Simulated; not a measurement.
# From spin parameters to the magnetic ion

A crystal has the composition MBiO3, where M is a 3d element. A calculation (PBE+U, spin-orbit coupling in second variation) gives:

- S: 5/2
- g: 2.0104 (mean; the three values lie within 0.0002)
- moment in its sphere: 3.96 μB

Q: Name the magnetic ion and its oxidation state.

The crystal is FeBiO3, space group R-3m. The spin sits on Fe, with 6 O at 1.98 Å round it. With the usual charges of the other elements M must be +3. The high-spin ion of that charge with S = 5/2 in this row is Fe³⁺ high-spin d⁵. Low-spin ions are left aside. The shift from the free-electron value is small, as for a half-filled shell without orbital momentum.

Cost of the run (SCF, magnetic anisotropy and fields at the nuclei, PBE+U, spin-polarised, FeBiO3, 5 atoms, k-mesh 5×5×5, cutoff 420 eV): 60 s of wall time on 2 threads of Arm Neoverse V1, shared host.

[Hosts, paths, dates, database ids (printed as entryN), source tags and the programs' standing remarks are cut or masked in the printed files.]
